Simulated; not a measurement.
Computed results, one entry a study.

### GdPd: parallel and opposed starts

The structure is orthorhombic, space group Cmcm (No. 63). Conventional cell: a = 3.736 Å, b = 10.550 Å, c = 4.548 Å, α = 90.00°, β = 90.00°, γ = 90.00°. Nearest to Gd lie 7 Pd at 2.90 to 3.02 Å. Nearest to Pd lie 2 Pd at 2.90 Å and 7 Gd at 2.90 to 3.02 Å. Farther neighbours are not listed.

```
Gd Pd
1.0
     1.86800   -5.27500    0.00000
     1.86800    5.27500    0.00000
     0.00000    0.00000    4.54800
Gd Pd
2 2
Cartesian
  1.8680 -3.7980 1.1370
  1.8680 3.7980 3.4110
  1.8680 -0.8968 1.1370
  1.8680 0.8967 3.4110
```

| Property | Result |
| --- | --- |
| method | PBEsol with U = 6 eV on Gd f; plane-wave spin-polarised DFT, collinear, default PAW files, self-consistent single point (and 2 further levels or steps) |
| program | unnamed code |
| settings of one run | cutoff 420 eV, 10×10×8 k-mesh, Fermi-Dirac occupations, smearing width 0.15 eV, search for lower states off, start orbitals atoms |
| cost | 5 runs, 35 min in all on 2 threads of Arm Neoverse N1, shared host (the runs of this entry) |
| notes | In doubt: couplings from runs with rigid moments are approximate, which bears on exchange couplings and what follows from them. The run is spin-polarised, with a total moment of 14.62 μB a cell. The program’s warnings: filled band counts differ across k points. Functional: PBEsol with U = 6 eV on Gd f. The cell is a database entry; whether it is the phase that this substance takes at low temperature was not checked, so the results belong to this structure alone. The program’s own search for lower states was off in the run that this rests on. The 4f shell is half filled, so it carries no orbital moment to first order. |
| lowest state found | ferromagnetic (initial ferro ++) |
| largest site moment in that state | 7.09 μB |
| net moment a cell in that state | 14.6 μB |
| next state | antiferromagnetic, 6.94 meV a magnetic atom higher |

Of the runs that finished, the ferromagnetic state from the start «ferro ++» lies lowest, with moments up to 7.09 μB, 6.9 meV a magnetic atom below the next, an antiferromagnetic state. The moments on Gd change by no more than 1 % between the orders, so they keep their size.

[Logs and program files are shortened in this print: banners, set-up blocks, solver, clock and traceback lines can be left out without a mark of their own.]

[Logs are printed without paths, hosts, clocks, repeated set-up lines and the standing remarks that a program may print on its own settings, such as how far it seeks lower states.]

[Hosts, paths, dates, database ids (printed as entryN), source tags and the programs' standing remarks are cut or masked in the printed files.]

[Where a cell is said to come from a database of computed structures, the database is the Materials Project.]
